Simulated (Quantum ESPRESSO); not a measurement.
# Carriers in BN, part 2 of 5

How do electrons and holes move in BN? Find the band edges, their curvature and the transport coefficients against doping.

Quantum ESPRESSO 7.5; DFT LDA, scalar-relativistic, plane waves, GBRV ultrasoft pseudopotentials.

So far, gap on the ground-state mesh (eV): step 2 (a first look on a coarse mesh) 3.62.

## (3) Relaxing the structure

Gaps and masses hang on the geometry, which is therefore relaxed at this level first.

File relax.in:

```
&control
   calculation = 'vc-relax'
   prefix = 'x'
   outdir = './tmp'
   pseudo_dir = './pseudo'
   tprnfor = .true.
   tstress = .true.
   forc_conv_thr = 2.0d-05
   etot_conv_thr = 1.0d-07
   nstep = 40
/
&system
   ibrav = 0
   nat = 2
   ntyp = 2
   ecutwfc = 45.0
   ecutrho = 270.0
   occupations = 'fixed'
   nbnd = 6
/
&electrons
   conv_thr = 1.0d-11
   mixing_beta = 0.7
   electron_maxstep = 100
/
&ions
/
&cell
   press_conv_thr = 0.1
/
ATOMIC_SPECIES
 B      10.8100  B.upf
 N      14.0070  N.upf
CELL_PARAMETERS angstrom
     0.000000000    3.495316000    2.166091000
     1.251632000    0.000000000    2.166091000
     1.251632000    3.495316000    0.000000000
ATOMIC_POSITIONS crystal
 B      0.000049000   0.000049000   0.999951000
 N      0.666651000   0.666651000   0.333349000
K_POINTS automatic
 10 10 10 0 0 0
```

Started as:

```bash
$ OMP_NUM_THREADS=1 mpirun -n 4 pw.x -nk 4 -in relax.in > relax.out
```

The log of the run:

```text
[banner, memory and clock lines left out]
Program PWSCF v.7.5

     Message from routine setup:
     using ibrav=0 with symmetry is DISCOURAGED, use correct ibrav instead

     G-vector sticks info

     bravais-lattice index     =            0
     lattice parameter (alat)  =       7.7707  a.u.
     unit-cell volume          =     127.8988 (a.u.)^3
     number of atoms/cell      =            2
     number of atomic types    =            2
     number of electrons       =         8.00
     number of Kohn-Sham states=            6
     kinetic-energy cutoff     =      45.0000  Ry
     charge density cutoff     =     270.0000  Ry
     scf convergence threshold =      1.0E-11
     mixing beta               =       0.7000
     number of iterations used =            8  plain     mixing
     energy convergence thresh.=      1.0E-07
     force convergence thresh. =      2.0E-05
     press convergence thresh. =      1.0E-01
     Exchange-correlation= SLA  PZ   NOGX NOGC
                           (   1   1   0   0   0   0   0)
     nstep                     =           40

     celldm(1)=   7.770701  celldm(2)=   0.000000  celldm(3)=   0.000000
     celldm(4)=   0.000000  celldm(5)=   0.000000  celldm(6)=   0.000000

     crystal axes: (cart. coord. in units of alat)
               a(1) = (   0.000000   0.850012   0.526763 )
               a(2) = (   0.304379   0.000000   0.526763 )
               a(3) = (   0.304379   0.850012   0.000000 )

     reciprocal axes: (cart. coord. in units 2 pi/alat)
               b(1) = ( -1.642686  0.588227  0.949193 )
               b(2) = (  1.642686 -0.588227  0.949193 )
               b(3) = (  1.642686  0.588227 -0.949193 )

     PseudoPot. # 1 for B  read from file:
     ./pseudo/B.upf
     Pseudo is Ultrasoft + core correction, Zval =  3.0
     Using radial grid of  781 points,  4 beta functions with:
                l(1) =   0
                l(2) =   0
                l(3) =   1
                l(4) =   1
     Q(r) pseudized with  8 coefficients,  rinner =    1.100   1.100   1.100

     PseudoPot. # 2 for N  read from file:
     ./pseudo/N.upf
     Pseudo is Ultrasoft + core correction, Zval =  5.0
     Using radial grid of  729 points,  4 beta functions with:
                l(1) =   0
                l(2) =   0
                l(3) =   1
                l(4) =   1
     Q(r) pseudized with  8 coefficients,  rinner =    0.900   0.900   0.900

     atomic species   valence    mass     pseudopotential
     B                 3.00    10.81000     B ( 1.00)
     N                 5.00    14.00700     N ( 1.00)

      4 Sym. Ops. (no inversion) found

   Cartesian axes

     site n.     atom                  positions (alat units)
         1        B      tau(   1) = (   0.3043795   0.8500121   0.0000516  )
         2        N      tau(   2) = (   0.3043795   0.8500121   0.7023343  )

     number of k points=   171

     Number of k-points >= 100: set verbosity='high' to print them.

     Dense  grid:     9671 G-vectors     FFT dimensions: (  45,  25,  40)

     Smooth grid:     5183 G-vectors     FFT dimensions: (  36,  24,  30)

     Initial potential from superposition of free atoms

     starting charge       7.9998, renormalised to       8.0000
     Starting wfcs are    8 randomized atomic wfcs

     per-process dynamical memory:    15.7 Mb

     Self-consistent Calculation

     iteration #  1     ecut=    45.00 Ry     beta= 0.70
     Davidson diagonalization with overlap
     ethr =  1.00E-02,  avg # of iterations =  2.7

     total energy              =     -26.59345310 Ry
     estimated scf accuracy    <       0.40242883 Ry

     iteration #  2     ecut=    45.00 Ry     beta= 0.70
     Davidson diagonalization with overlap
     ethr =  5.03E-03,  avg # of iterations =  2.0

     total energy              =     -26.69660406 Ry
     estimated scf accuracy    <       0.19804214 Ry

     iteration #  3     ecut=    45.00 Ry     beta= 0.70
     Davidson diagonalization with overlap
     ethr =  2.48E-03,  avg # of iterations =  1.7

     total energy              =     -26.73231598 Ry
     estimated scf accuracy    <       0.00143090 Ry

     iteration #  4     ecut=    45.00 Ry     beta= 0.70
     Davidson diagonalization with overlap
     ethr =  1.79E-05,  avg # of iterations =  5.7

     total energy              =     -26.73323421 Ry
     estimated scf accuracy    <       0.00059948 Ry

     iteration #  5     ecut=    45.00 Ry     beta= 0.70
     Davidson diagonalization with overlap
     ethr =  7.49E-06,  avg # of iterations =  2.3

     total energy              =     -26.73336295 Ry
     estimated scf accuracy    <       0.00002241 Ry

     iteration #  6     ecut=    45.00 Ry     beta= 0.70
     Davidson diagonalization with overlap
     ethr =  2.80E-07,  avg # of iterations =  2.2

     total energy              =     -26.73336415 Ry
     estimated scf accuracy    <       0.00000192 Ry

     iteration #  7     ecut=    45.00 Ry     beta= 0.70
     Davidson diagonalization with overlap
     ethr =  2.40E-08,  avg # of iterations =  2.1

     total energy              =     -26.73336462 Ry
     estimated scf accuracy    <          3.0E-09 Ry

     iteration #  8     ecut=    45.00 Ry     beta= 0.70
     Davidson diagonalization with overlap
     ethr =  3.78E-11,  avg # of iterations =  4.2

     total energy              =     -26.73336463 Ry
     estimated scf accuracy    <          6.9E-10 Ry

     iteration #  9     ecut=    45.00 Ry     beta= 0.70
     Davidson diagonalization with overlap
     ethr =  8.57E-12,  avg # of iterations =  1.3

     total energy              =     -26.73336463 Ry
     estimated scf accuracy    <          1.4E-10 Ry

     iteration # 10     ecut=    45.00 Ry     beta= 0.70
     Davidson diagonalization with overlap
     ethr =  1.78E-12,  avg # of iterations =  2.1

     total energy              =     -26.73336463 Ry
     estimated scf accuracy    <          1.1E-11 Ry

     iteration # 11     ecut=    45.00 Ry     beta= 0.70
     Davidson diagonalization with overlap
     ethr =  1.39E-13,  avg # of iterations =  1.2

     End of self-consistent calculation

     Number of k-points >= 100: set verbosity='high' to print the bands.

     highest occupied, lowest unoccupied level (ev):     3.9885    7.6891

!    total energy              =     -26.73336463 Ry
     estimated scf accuracy    <          2.4E-12 Ry

     The total energy is the sum of the following terms:
     one-electron contribution =     -10.10482457 Ry
     hartree contribution      =       8.98860634 Ry
     xc contribution           =      -8.39760770 Ry
[...]
-0.00000000  -0.00000009  -0.00000000           -0.00       -0.01       -0.00
  -0.00000000   0.00000000  -0.00000026           -0.00        0.00       -0.04

     Energy error            =      1.5E-08 Ry
     Gradient error          =      9.8E-07 Ry/Bohr
     Cell gradient error     =      5.4E-02 kbar

     bfgs converged in  14 scf cycles and  13 bfgs steps
     (criteria: energy <  1.0E-07 Ry, force <  2.0E-05 Ry/Bohr, cell <  1.0E-01 kbar)

     End of BFGS Geometry Optimization

     Final enthalpy           =     -26.7339549215 Ry

     File ./tmp/x.bfgs deleted, as requested
Begin final coordinates
     new unit-cell volume =    118.16524 a.u.^3 (    17.51028 Ang^3 )
     density =      2.35345 g/cm^3

CELL_PARAMETERS (angstrom)
   0.000000000   3.257937798   2.155669083
   1.246631953  -0.000000000   2.155669083
   1.246631953   3.257937798  -0.000000000

ATOMIC_POSITIONS (crystal)
B                0.0001333081        0.0001333081        0.9998666919
N                0.6665666919        0.6665666919        0.3334333081
End final coordinates

     Writing config-only to output data dir ./tmp/x.save/ :
     XML data file

     Final scf calculation at the relaxed structure.
     The G-vectors are recalculated for the final unit cell
     Results may differ from those at the preceding step.

     G-vector sticks info

     bravais-lattice index     =            0
     lattice parameter (alat)  =       7.7707  a.u.
     unit-cell volume          =     118.1652 (a.u.)^3
     number of atoms/cell      =            2
     number of atomic types    =            2
     number of electrons       =         8.00
     number of Kohn-Sham states=            6
     kinetic-energy cutoff     =      45.0000  Ry
     charge density cutoff     =     270.0000  Ry
     scf convergence threshold =      1.8E-13
     mixing beta               =       0.7000
     number of iterations used =            8  plain     mixing
     press convergence thresh. =      1.0E-01
     Exchange-correlation= SLA  PZ   NOGX NOGC
                           (   1   1   0   0   0   0   0)

     celldm(1)=   7.770701  celldm(2)=   0.000000  celldm(3)=   0.000000
     celldm(4)=   0.000000  celldm(5)=   0.000000  celldm(6)=   0.000000

     crystal axes: (cart. coord. in units of alat)
               a(1) = (   0.000000   0.792285   0.524229 )
               a(2) = (   0.303164  -0.000000   0.524229 )
               a(3) = (   0.303164   0.792285  -0.000000 )

     reciprocal axes: (cart. coord. in units 2 pi/alat)
               b(1) = ( -1.649275  0.631086  0.953782 )
               b(2) = (  1.649275 -0.631086  0.953782 )
               b(3) = (  1.649275  0.631086 -0.953782 )

     PseudoPot. # 1 for B  read from file:
     ./pseudo/B.upf
     Pseudo is Ultrasoft + core correction, Zval =  3.0
     Using radial grid of  781 points,  4 beta functions with:
                l(1) =   0
                l(2) =   0
                l(3) =   1
                l(4) =   1
     Q(r) pseudized with  8 coefficients,  rinner =    1.100   1.100   1.100

     PseudoPot. # 2 for N  read from file:
     ./pseudo/N.upf
     Pseudo is Ultrasoft + core correction, Zval =  5.0
     Using radial grid of  729 points,  4 beta functions with:
                l(1) =   0
                l(2) =   0
                l(3) =   1
                l(4) =   1
     Q(r) pseudized with  8 coefficients,  rinner =    0.900   0.900   0.900

     atomic species   valence    mass     pseudopotential
     B                 3.00    10.81000     B ( 1.00)
     N                 5.00    14.00700     N ( 1.00)

      4 Sym. Ops. (no inversion) found

   Cartesian axes

     site n.     atom                  positions (alat units)
         1        B      tau(   1) = (   0.3031635   0.7922851   0.0001398  )
         2        N      tau(   2) = (   0.3031635   0.7922851   0.6988667  )

     number of k points=   171

     Number of k-points >= 100: set verbosity='high' to print them.

     Dense  grid:     8877 G-vectors     FFT dimensions: (  40,  25,  36)

     Smooth grid:     4793 G-vectors     FFT dimensions: (  32,  24,  30)

     Initial potential from superposition of free atoms

     starting charge       7.9998, renormalised to       8.0000
     Starting wfcs are    8 randomized atomic wfcs

     per-process dynamical memory:    14.8 Mb

     Self-consistent Calculation

[...]
c_bands:  1 eigenvalues not converged
     c_bands:  1 eigenvalues not converged
     c_bands:  1 eigenvalues not converged
     c_bands:  1 eigenvalues not converged
     c_bands:  1 eigenvalues not converged
     c_bands:  1 eigenvalues not converged
[...]
total energy              =     -26.73302153 Ry
[...]
iteration #  4     ecut=    45.00 Ry     beta= 0.70
     Davidson diagonalization with overlap
     ethr =  1.55E-05,  avg # of iterations =  4.4

     total energy              =     -26.73376592 Ry
     estimated scf accuracy    <       0.00043095 Ry

     iteration #  5     ecut=    45.00 Ry     beta= 0.70
     Davidson diagonalization with overlap
     ethr =  5.39E-06,  avg # of iterations =  2.1

     total energy              =     -26.73386293 Ry
     estimated scf accuracy    <       0.00002991 Ry

     iteration #  6     ecut=    45.00 Ry     beta= 0.70
     Davidson diagonalization with overlap
     ethr =  3.74E-07,  avg # of iterations =  1.4

     total energy              =     -26.73386561 Ry
     estimated scf accuracy    <       0.00000120 Ry

     iteration #  7     ecut=    45.00 Ry     beta= 0.70
     Davidson diagonalization with overlap
     ethr =  1.50E-08,  avg # of iterations =  2.3

     total energy              =     -26.73386606 Ry
     estimated scf accuracy    <       0.00000001 Ry

     iteration #  8     ecut=    45.00 Ry     beta= 0.70
     Davidson diagonalization with overlap
     ethr =  1.71E-10,  avg # of iterations =  2.6

     total energy              =     -26.73386607 Ry
     estimated scf accuracy    <          2.6E-09 Ry

     iteration #  9     ecut=    45.00 Ry     beta= 0.70
     Davidson diagonalization with overlap
     ethr =  3.25E-11,  avg # of iterations =  2.0

     total energy              =     -26.73386607 Ry
     estimated scf accuracy    <          2.3E-11 Ry

     iteration # 10     ecut=    45.00 Ry     beta= 0.70
     Davidson diagonalization with overlap
     ethr =  2.82E-13,  avg # of iterations =  3.4

     total energy              =     -26.73386607 Ry
     estimated scf accuracy    <          2.0E-12 Ry

     iteration # 11     ecut=    45.00 Ry     beta= 0.70
     Davidson diagonalization with overlap
     ethr =  1.00E-13,  avg # of iterations =  1.0

     End of self-consistent calculation

     Number of k-points >= 100: set verbosity='high' to print the bands.

     highest occupied, lowest unoccupied level (ev):     4.9312    8.2569

!    total energy              =     -26.73386607 Ry
     estimated scf accuracy    <          5.4E-14 Ry

     The total energy is the sum of the following terms:
     one-electron contribution =      -7.46366734 Ry
     hartree contribution      =       7.91307929 Ry
     xc contribution           =      -8.42214904 Ry
     ewald contribution        =     -18.76112898 Ry

     convergence has been achieved in  11 iterations

     Forces acting on atoms (cartesian axes, Ry/au):

     atom    1 type  1   force =     0.00000000    0.00000000    0.00000111
     atom    2 type  2   force =    -0.00000000   -0.00000000   -0.00000111

     Total force =     0.000002     Total SCF correction =     0.000000

     Computing stress (Cartesian axis) and pressure

          total   stress  (Ry/bohr**3)                   (kbar)     P=        0.78
   0.00000436  -0.00000000   0.00000000            0.64       -0.00        0.00
   0.00000000   0.00000700  -0.00000000            0.00        1.03       -0.00
  -0.00000000   0.00000000   0.00000452           -0.00        0.00        0.67

     XML data file, charge density, pseudopotentials, collected wavefunctions
```

Elapsed: 36 s, on 4 MPI ranks of Intel Xeon Platinum 8488C (Sapphire Rapids), shared host; peak memory 0.08 GiB.

Relaxation path:

| step | energy less that of the first step (eV) | largest force (eV/Å) | volume (Å³) |
| --- | --- | --- | --- |
| 1 | 0.0000 | 0.0106 | 18.95 |
| 2 | -0.0012 | 0.0093 | 18.62 |
| 3 | -0.0028 | 0.0014 | 18.72 |
| 4 | -0.0031 | 0.0006 | 18.69 |
| 5 | -0.0034 | 0.0001 | 18.65 |
| 6 | -0.0039 | 0.0008 | 18.58 |
| 7 | -0.0046 | 0.0006 | 18.47 |
| 8 | -0.0056 | 0.0015 | 18.30 |
| 9 | -0.0068 | 0.0026 | 18.06 |
| 10 | -0.0079 | 0.0051 | 17.68 |
| 11 | -0.0080 | 0.0105 | 17.47 |
| 12 | -0.0080 | 0.0063 | 17.51 |
| 13 | -0.0080 | 0.0037 | 17.52 |
| 14 | -0.0080 | 0.0000 | 17.51 |
| 15 | -0.0068 | 0.0000 | 17.51 |

| conventional cell, symmetrised | before | after | change |
| --- | --- | --- | --- |
| a (Å) | 2.503 | 2.493 | -0.4 % |
| b (Å) | 6.991 | 6.516 | -6.8 % |
| c (Å) | 4.332 | 4.311 | -0.5 % |
| volume (Å³/atom) | 9.48 | 8.76 | -7.6 % |

Final coordinates:

```cif
data_structure
_symmetry_space_group_name_H-M 'P 1'
_symmetry_Int_Tables_number 1
_cell_length_a 3.9065
_cell_length_b 2.4902
_cell_length_c 3.4883
_cell_angle_alpha 79.694
_cell_angle_beta 38.840
_cell_angle_gamma 61.466
_cell_volume 17.51
loop_
_atom_site_label
_atom_site_type_symbol
_atom_site_fract_x
_atom_site_fract_y
_atom_site_fract_z
_atom_site_occupancy
B1 B 0.00013 0.00013 0.99987 1
N2 N 0.66657 0.66657 0.33343 1
```

This step gave:

| Quantity | Value |
| --- | --- |
| free energy | -363.7328 eV |
| energy per atom | -181.8664 eV |
| volume per atom | 8.755 Å³ |
| pressure | 0.078 GPa |
| gap on the ground-state mesh | 3.326 eV |

The relaxation ends with a largest force of 2.9e-5 eV/Å.

(Continued in part 3 of 5.)

[Launcher and loader lines and one remark on files are left out of these logs.]

[Logs are printed without paths, hosts, clocks, repeated set-up lines and the standing remarks that a program may print on its own settings, such as how far it seeks lower states.]

[Hosts, paths, dates, database ids (printed as entryN), source tags and the programs' standing remarks are cut or masked in the printed files.]
